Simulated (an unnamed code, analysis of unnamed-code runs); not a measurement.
# V_N (+1) in a 54-atom cell of AlN (F-43m)

Aim: the structure, spin and electronic states of V_N in AlN (F-43m) with charge +1. The model is a cell of 54 host atoms with 1 N taken out.

Program: the unnamed code. Level of theory: plane-wave PAW DFT, PBE; relaxation and single points of a defect supercell at fixed charge in a uniform background. Results are calculated unless marked as measured.

### Step 1. The starting structure

The cell holds 53 atoms: 27 Al and 26 N. Cell: a = 9.339 Å, b = 9.339 Å, c = 9.339 Å, α = 60.0°, β = 60.0°, γ = 60.0°. It derives from AlN (space group F-43m). Nearest the centre at fractional (0.417, 0.417, 0.417): Al28 at 1.91 Å, Al32 at 1.91 Å, Al44 at 1.91 Å, Al27 at 1.91 Å, N45 at 3.11 Å, N33 at 3.11 Å, N43 at 3.11 Å, N29 at 3.11 Å. The cell carries charge +1.

As a file:

```xyz
53
Lattice="0.0000 6.6037 6.6037 6.6037 0.0000 6.6037 6.6037 6.6037 0.0000" Properties=species:S:1:pos:R:3 pbc="T T T"
Al    0.0000    0.0000    0.0000
N     1.1006    1.1006    1.1006
Al    2.2012    2.2012    0.0000
N     3.3019    3.3019    1.1006
Al    4.4025    4.4025    0.0000
N     5.5031    5.5031    1.1006
Al    2.2012    0.0000    2.2012
N     3.3019    1.1006    3.3019
Al    4.4025    2.2012    2.2012
N     5.5031    3.3019    3.3019
Al    6.6037    4.4025    2.2012
N     7.7044    5.5031    3.3019
Al    4.4025    0.0000    4.4025
N     5.5031    1.1006    5.5031
Al    6.6037    2.2012    4.4025
N     7.7044    3.3019    5.5031
Al    8.8050    4.4025    4.4025
N     9.9056    5.5031    5.5031
Al    0.0000    2.2012    2.2012
N     1.1006    3.3019    3.3019
Al    2.2012    4.4025    2.2012
N     3.3019    5.5031    3.3019
Al    4.4025    6.6037    2.2012
N     5.5031    7.7044    3.3019
Al    2.2012    2.2012    4.4025
N     3.3019    3.3019    5.5031
Al    4.4025    4.4025    4.4025
Al    6.6037    6.6037    4.4025
N     7.7044    7.7044    5.5031
Al    4.4025    2.2012    6.6037
N     5.5031    3.3019    7.7044
Al    6.6037    4.4025    6.6037
N     7.7044    5.5031    7.7044
Al    8.8050    6.6037    6.6037
N     9.9056    7.7044    7.7044
Al    0.0000    4.4025    4.4025
N     1.1006    5.5031    5.5031
Al    2.2012    6.6037    4.4025
N     3.3019    7.7044    5.5031
Al    4.4025    8.8050    4.4025
N     5.5031    9.9056    5.5031
Al    2.2012    4.4025    6.6037
N     3.3019    5.5031    7.7044
Al    4.4025    6.6037    6.6037
N     5.5031    7.7044    7.7044
Al    6.6037    8.8050    6.6037
N     7.7044    9.9056    7.7044
Al    4.4025    4.4025    8.8050
N     5.5031    5.5031    9.9056
Al    6.6037    6.6037    8.8050
N     7.7044    7.7044    9.9056
Al    8.8050    8.8050    8.8050
N     9.9056    9.9056    9.9056
```

Screening for the image-charge correction: ε∞ = 4.64, ε0 = 8.51, computed on the host (DFPT, PBEsol, on the r2SCAN cell), and a cell off the functional's own equilibrium shifts the ionic part.

The cell's shortest repeat is 9.3 Å.

### Step 2. Relaxation, PBE

Random displacements of about 0.05 Å break the site symmetry at the start, so that the relaxation can reach a distorted minimum if there is one. Forces are taken at the zone centre alone. The cell holds 1 electron fewer than the neutral one, with a uniform background that keeps it neutral on the whole.

Contents of qp1.relax_smeared/input.yaml:

```yaml
crystal:
  lattice:
    - [0.0, 2.20124979, 2.20124979]
    - [2.20124979, 0.0, 2.20124979]
    - [2.20124979, 2.20124979, 0.0]
  atoms:
    - { symbol: Al, position: [0.0, 0.0, 0.0] }
    - { symbol: "N", position: [0.25, 0.25, 0.25] }
  supercell: [3, 3, 3]
  defects: [{ vacancy: 27 }]
total_charge: 1
basis:
  ecutwfc: 420
  xc_grid: 2
hamiltonian:
  xc: pbe
  pseudopotentials: { kind: paw, paw: { folder: soft_1 } }
kpoints:
  mp_grid: { grid: [1, 1, 1] }
scf:
  occupations: { method: fermi_dirac, width: 0.01 }
  max_iter: 60
output:
  forces: true
  charged_corrections: { epsilon: 4.64, static_epsilon: 8.51 }
relax:
  f_tol: 0.01
  max_steps: 80
  random_displacement: { amplitude: 0.05, seed: 1736 }
checkpoint:
  write: "../qp1.relax_smeared.run"
  compress: false
  write_wavefunctions: true
  write_every: 100000
```

On the command line:

```sh
$ dft run input.yaml --threads 4 --pin off --max-ram 7536MiB --backend cpu --events-out ev --progress --plain --runs-dir out
```

Numbers of over 12 decimals in the logs are rounded to 6 here.

Output:

```text
[... repeated set-up lines and file paths are left out, and long positions are rounded to six places ...]
Engine: dft, aarch64-unknown-linux-gnu
Pseudopotentials: kind: paw
Pseudopotential: Al, paw, valence charge 3, recommended cutoff 420 eV (normal), soft_1/Al.paw
Pseudopotential: N, paw, valence charge 5, recommended cutoff 420 eV (normal), soft_1/N.paw
Functional definition: PBE
  parameter kappa = 0.804
  parameter beta = 0.066725
  exchange = pbe_x(kappa = kappa, mu = beta*pi^2/3)
  correlation = pbe_c(beta = beta)
Crystal: 53 atoms, lattice volume = 575.972 Å³
Basis set: ecut = 420 eV, 11191 PW (Γ), exchange–correlation on 128×128×128 points (8 copies of the dense FFT grid, shifted against one another)
Bands: 158, of which v1, the nominal top of the filled ones, is band 105 counted from 1 (104 counted from 0)
Symmetry: 1 space group operations
k-points: 1
Non-local potential: Al, projectors of the file, l = 0: 2, l = 1: 2, l = 2: 1
Non-local potential: N, projectors of the file, l = 0: 2, l = 1: 2, l = 2: 1
PAW form: soft (Blöchl's): semilocal exchange-correlation on the pseudo side does not see the compensation charge
PAW one-centre angular grid: Al, 110 points (default); XC on 64 Gauss nodes
PAW one-centre angular grid: N, 110 points (default); XC on 64 Gauss nodes
Initial density: superposition of atomic densities (chi_scale 0.1, normalization cell, long waves kept (reshape's long-wave potential 0.18 eV rms))
Initial wavefunctions: pseudopotential atomic-orbital guess
Functional: x = pbe(κ = 0.804, μ = 0.219515), c = pbe(β = 0.066725)
SCF iter   1: F=—  HF=-24611.144295 eV  |F-HF|=—  |Δ(HF+E_count)|=         —  Δρ=1.41e-1  dr2=1.45e2  ethr=3.10e-3  ⟨swp⟩=7.0  Hψ=693  notcnv=0  defer=23
preconditioner: auto → Resta (q_TF=auto, 2.306 Å⁻¹)  ε∞=3.6  [insulator: Δε(μ)=3.956 eV  Ē_g=13.851 eV  σ=0.010 eV  W_gap=1.00  n_scr=112 (ndim 8)  ℏωp=22.4 eV  f_vac=0.000  D(μ)=0.00/eV (n_scr^D=0)  ε∞_Penn≈3.6]
SCF iter   2: F=—  HF=-24569.929155 eV  |F-HF|=—  |Δ(HF+E_count)|=    4.12e1  Δρ=4.70e-2  dr2=7.17e0  ethr=3.10e-3  ⟨swp⟩=3.0  Hψ=336  notcnv=0  defer=49
SCF iter   3: F=—  HF=-24568.824695 eV  |F-HF|=—  |Δ(HF+E_count)|=    1.10e0  Δρ=2.49e-2  dr2=2.12e0  ethr=3.10e-3  ⟨swp⟩=1.0  Hψ=182  notcnv=0  defer=49
SCF iter   4: F=—  HF=-24568.665551 eV  |F-HF|=—  |Δ(HF+E_count)|=   1.59e-1  Δρ=1.73e-3  dr2=1.30e-2  ethr=1.01e-3  ⟨swp⟩=2.0  Hψ=113  notcnv=0  defer=49
SCF iter   5: F=—  HF=-24568.675631 eV  |F-HF|=—  |Δ(HF+E_count)|=   1.01e-2  Δρ=3.97e-4  dr2=8.38e-4  ethr=6.18e-6  ⟨swp⟩=2.0  Hψ=204  notcnv=0  defer=49
SCF iter   6: F=—  HF=-24568.676239 eV  |F-HF|=—  |Δ(HF+E_count)|=   6.09e-4  Δρ=9.45e-5  dr2=4.64e-5  ethr=3.99e-7  ⟨swp⟩=2.0  Hψ=237  notcnv=0  defer=49
SCF iter   7: F=-24568.676245 eV  HF=-24568.676245 eV  |F-HF|=3.87e-7  |Δ(HF+E_count)|=   6.08e-6  Δρ=1.83e-5  dr2=1.70e-6  ethr=1.19e-9  ⟨swp⟩=3.0  Hψ=480  notcnv=0
SCF 1 converged in 7 iterations: F = -24568.676245 eV  dr2 = 1.70e-6
  greatest PAW one-centre occupation: 0.788 electrons in one spin orbital (limit 2), on the N atom at site 11 (counted from 0), in its partial waves of l = 0
relax step   1: F+E_penalty+E_count = -24568.67624489 eV  Δ(F+E_penalty+E_count) = +0.000e0 eV  max|allowed force component| = 1.817e0 eV/Å  Δτ_max = 0.0000 Å  (7 SCF iters, dr2 threshold 2.50e-6 eV, accepted)
[... the SCF cycles and remarks between the steps are left out from here to the last step ...]
relax step   2: F+E_penalty+E_count = -24569.88397255 eV  Δ(F+E_penalty+E_count) = -1.208e0 eV  max|allowed force component| = 1.026e0 eV/Å  Δτ_max = 0.1327 Å  (6 SCF iters, dr2 threshold 1.00e-4 eV, accepted)
relax step   3: F+E_penalty+E_count = -24570.36840420 eV  Δ(F+E_penalty+E_count) = -4.844e-1 eV  max|allowed force component| = 4.081e-2 eV/Å  Δτ_max = 0.0553 Å  (5 SCF iters, dr2 threshold 6.58e-5 eV, accepted)
relax step   4: F+E_penalty+E_count = -24570.36842191 eV  Δ(F+E_penalty+E_count) = -1.770e-5 eV  max|allowed force component| = 4.082e-2 eV/Å  Δτ_max = 0.0000 Å  (5 SCF iters, accepted)
relax step   5: F+E_penalty+E_count = -24570.36925370 eV  Δ(F+E_penalty+E_count) = -8.318e-4 eV  max|allowed force component| = 8.943e-4 eV/Å  Δτ_max = 0.0034 Å  (6 SCF iters, dr2 threshold 1.04e-7 eV, accepted)
iter 1 solved again at ethr=4.18e-11 eV; its pass at ethr=3.10e-3 eV (dr2=8.78e-8 eV) is discarded
SCF iter   1: F=—  HF=-24570.369699 eV  |F-HF|=—  |Δ(HF+E_count)|=         —  Δρ=4.70e-6  dr2=1.05e-7  ethr=4.18e-11  ⟨swp⟩=3.0  Hψ=545  notcnv=0  defer=49
SCF iter   2: F=—  HF=-24570.369254 eV  |F-HF|=—  |Δ(HF+E_count)|=   4.46e-4  Δρ=2.33e-6  dr2=2.79e-8  ethr=4.18e-11  ⟨swp⟩=2.0  Hψ=481  notcnv=0
SCF iter   3: F=-24570.369254 eV  HF=-24570.369254 eV  |F-HF|=2.18e-9  |Δ(HF+E_count)|=   1.23e-9  Δρ=1.45e-6  dr2=9.68e-9  ethr=1.33e-11  ⟨swp⟩=1.0  Hψ=342  notcnv=0
SCF 6 converged in 3 iterations: F = -24570.369254 eV  dr2 = 9.68e-9
relax step   6: F+E_penalty+E_count = -24570.36925370 eV  Δ(F+E_penalty+E_count) = -1.775e-9 eV  max|allowed force component| = 8.930e-4 eV/Å  Δτ_max = 0.0000 Å  (3 SCF iters, accepted)
NSCF: frozen V_eff on 1 k-points
the band table was solved once a step of the walk had ended and its energy, with any forces and stress, was formed, with the checks that follow a solve (912 applications of the Hamiltonian). They found nothing against the state; [...]
SCF converged after 3 iterations
Free energy (F): -24570.369254 eV
Harris-Foulkes:  -24570.369254 eV  (|F-HF|=2.18e-9)
Internal energy: -24570.369254 eV  (E = F + TS)
E sigma→0 (E₀):  -24570.369254 eV
Fermi energy:    8.765687 eV
--- Per-component energies (eV) ---
  E_band       = 359.453339
  E_kinetic    = 4072.964070
  E_local      = -5777.295733  (includes V_loc(G=0)·N_el)
  E_nonlocal   = 1158.566470
  E_hartree    = 2160.154688
  E_xc         = -2595.656313
  E_vxc        = -2788.291485  (∫ρ·V_xc dr)
  E_paw        = -16010.913377  (= ΣΔE_a)
  E_vpaw       = -626.822420  (= ΣTr[D̂ρ^β])
  E_aug_tail   = 0.022125  (compensation charges beyond the density's cutoff)
  E_ewald      = -7578.211182
  E_smearing   = -0.000000  (= −TS)
  E_closure    = -0.000000  (closes the sum)
  E_deformation_potential = 16.623354  (in the stress; not in F)
  Σ components = -24570.369254   (vs F -24570.369254, Δ=0.00e0)
--- Forces (eV/Å), atoms counted from 1 ---
  atom   1  Al    -0.00001515     0.00039345    -0.00004508
  atom   2  N      0.00000898    -0.00039906    -0.00007215
  [... 9 atoms left out ...]
  atom  12  N      0.00001317    -0.00004605     0.00012483
  [... 3 atoms left out ...]
  atom  16  N     -0.00038387     0.00023399    -0.00024163
  [... 10 atoms left out ...]
  atom  27  Al    -0.00072055    -0.00075936    -0.00064366
  atom  28  Al    -0.00016214     0.00038678     0.00059832
  atom  29  N     -0.00030858    -0.00008520    -0.00031361
  [... 2 atoms left out ...]
  atom  32  Al     0.00000588     0.00006655     0.00039998
  atom  33  N     -0.00021987     0.00008092     0.00023023
  [... 5 atoms left out ...]
  atom  39  N     -0.00007309    -0.00010918    -0.00044078
  [... 4 atoms left out ...]
  atom  44  Al     0.00015597     0.00056045    -0.00039771
  atom  45  N      0.00004972    -0.00004760     0.00042746
  [... 8 atoms left out ...]
  max |Σ_I F_I| component: 3.17e-5 eV/Å
--- Charged-cell corrections in eV (Makov–Payne, q = +1.000 e, ε = 8.510) ---
  F (periodic)     = -24570.369254  (uncorrected; the corrections below are reported, never added to it)
  E_corr1          = +0.293696  (monopole, q²α_M/2εL)
  F Makov-Payne    = -24570.075558  (F + E_corr1; no measured alignment; for a localised charge, not one spread in a band: unchecked)
  no potential alignment in this run, which stands beside a crystal: run the host's input off dft write-host-input, and read the two finished runs by dft place-levels (neither reads a slab, a wire or a sheet, whose cell leaves a vacuum)
--- Band table (eV) ---
  k-point 0: bands = ["-8.1057", "-6.8613", "-6.8612", "-6.8612", [... 150 left out ...] "16.9036", "16.9036", "16.9036", "17.6091"]
--- Relaxed structure (6 steps of the walk, 6 accepted, 0 SCFs on fresh bases) ---
  F+E_penalty+E_count = -24570.36925370 eV   max|allowed force component| = 8.930e-4 eV/Å
  atoms:
    - { symbol: Al, position: [0.000121, 0.000337, -0.000365] }
    - { symbol: N, position: [0.083645, 0.083862, 0.083158] }
    [... 9 atoms left out ...]
    - { symbol: N, position: [0.083583, 0.417675, 0.748871] }
    [... 3 atoms left out ...]
    - { symbol: N, position: [0.083586, 0.749572, 0.416970] }
    [... 10 atoms left out ...]
    - { symbol: Al, position: [0.330636, 0.330858, 0.330159] }
    - { symbol: Al, position: [0.330619, 0.330848, 0.675480] }
    - { symbol: N, position: [0.417446, 0.417668, 0.748874] }
    [... 2 atoms left out ...]
    - { symbol: Al, position: [0.330626, 0.676170, 0.330146] }
    - { symbol: N, position: [0.417444, 0.749563, 0.416975] }
    [... 5 atoms left out ...]
    - { symbol: N, position: [0.749347, 0.083812, 0.416965] }
    [... 4 atoms left out ...]
    - { symbol: Al, position: [0.675946, 0.330852, 0.330141] }
    - { symbol: N, position: [0.749338, 0.417661, 0.416979] }
    [... 8 atoms left out ...]
```

Run time: 12 s. Hardware: 4 threads of Arm Neoverse V1, shared host; peak memory 0.63 GiB; 45 s of CPU time.

Step by step:

| step | energy less that of the first step (eV) | largest force component (eV/Å) |
| --- | --- | --- |
| 1 | 0.0000 | 1.8166 |
| 2 | -1.2077 | 1.0264 |
| 3 | -1.6922 | 0.0408 |
| 4 | -1.6922 | 0.0408 |
| 5 | -1.6930 | 0.0009 |
| 6 | -1.6930 | 0.0009 |

The atoms that moved most (Å, from the sites as typed, ahead of the random displacement, the mean shift of all atoms taken out):

| atom | dx | dy | dz | length |
| --- | --- | --- | --- | --- |
| Al28 | 0.040 | 0.040 | -0.040 | 0.069 |
| Al32 | 0.040 | -0.040 | 0.040 | 0.069 |
| Al44 | -0.040 | 0.039 | 0.040 | 0.069 |
| Al27 | -0.039 | -0.039 | -0.039 | 0.068 |
| Al48 | 0.001 | 0.001 | 0.011 | 0.011 |
| Al42 | -0.011 | 0.001 | -0.001 | 0.011 |
| Al17 | 0.011 | 0.001 | 0.001 | 0.011 |
| Al46 | -0.001 | 0.011 | -0.001 | 0.011 |

The largest force component ends at 0.0009 eV/Å, within the tolerance of 0.01 eV/Å. The energy fell by 1.69 eV, counted from the randomly displaced start.

The atoms nearest to the centre after the run:

| atom | distance (Å) |
| --- | --- |
| Al27 | 1.970 |
| Al28 | 1.974 |
| Al44 | 1.977 |
| Al32 | 1.979 |
| N22 | 3.104 |
| N10 | 3.105 |
| N24 | 3.106 |
| N12 | 3.107 |
| N26 | 3.107 |
| N39 | 3.108 |
| N16 | 3.110 |
| N29 | 3.111 |
| N43 | 3.111 |
| N31 | 3.112 |
| N45 | 3.113 |
| N33 | 3.114 |

(Part 1 of 2 ends here.)

[Logs are printed without paths, hosts, clocks, repeated set-up lines and the standing remarks that a program may print on its own settings, such as how far it seeks lower states.]

[Hosts, paths, dates, database ids (printed as entryN), source tags and the programs' standing remarks are cut or masked in the printed files.]

[A defect's name tells the site on which it was built; relaxed atoms can leave that site.]

[For some hosts the program warned that the k-mesh of the response run may be too coarse for force constants and the static dielectric constant; such warnings are not shown here.]
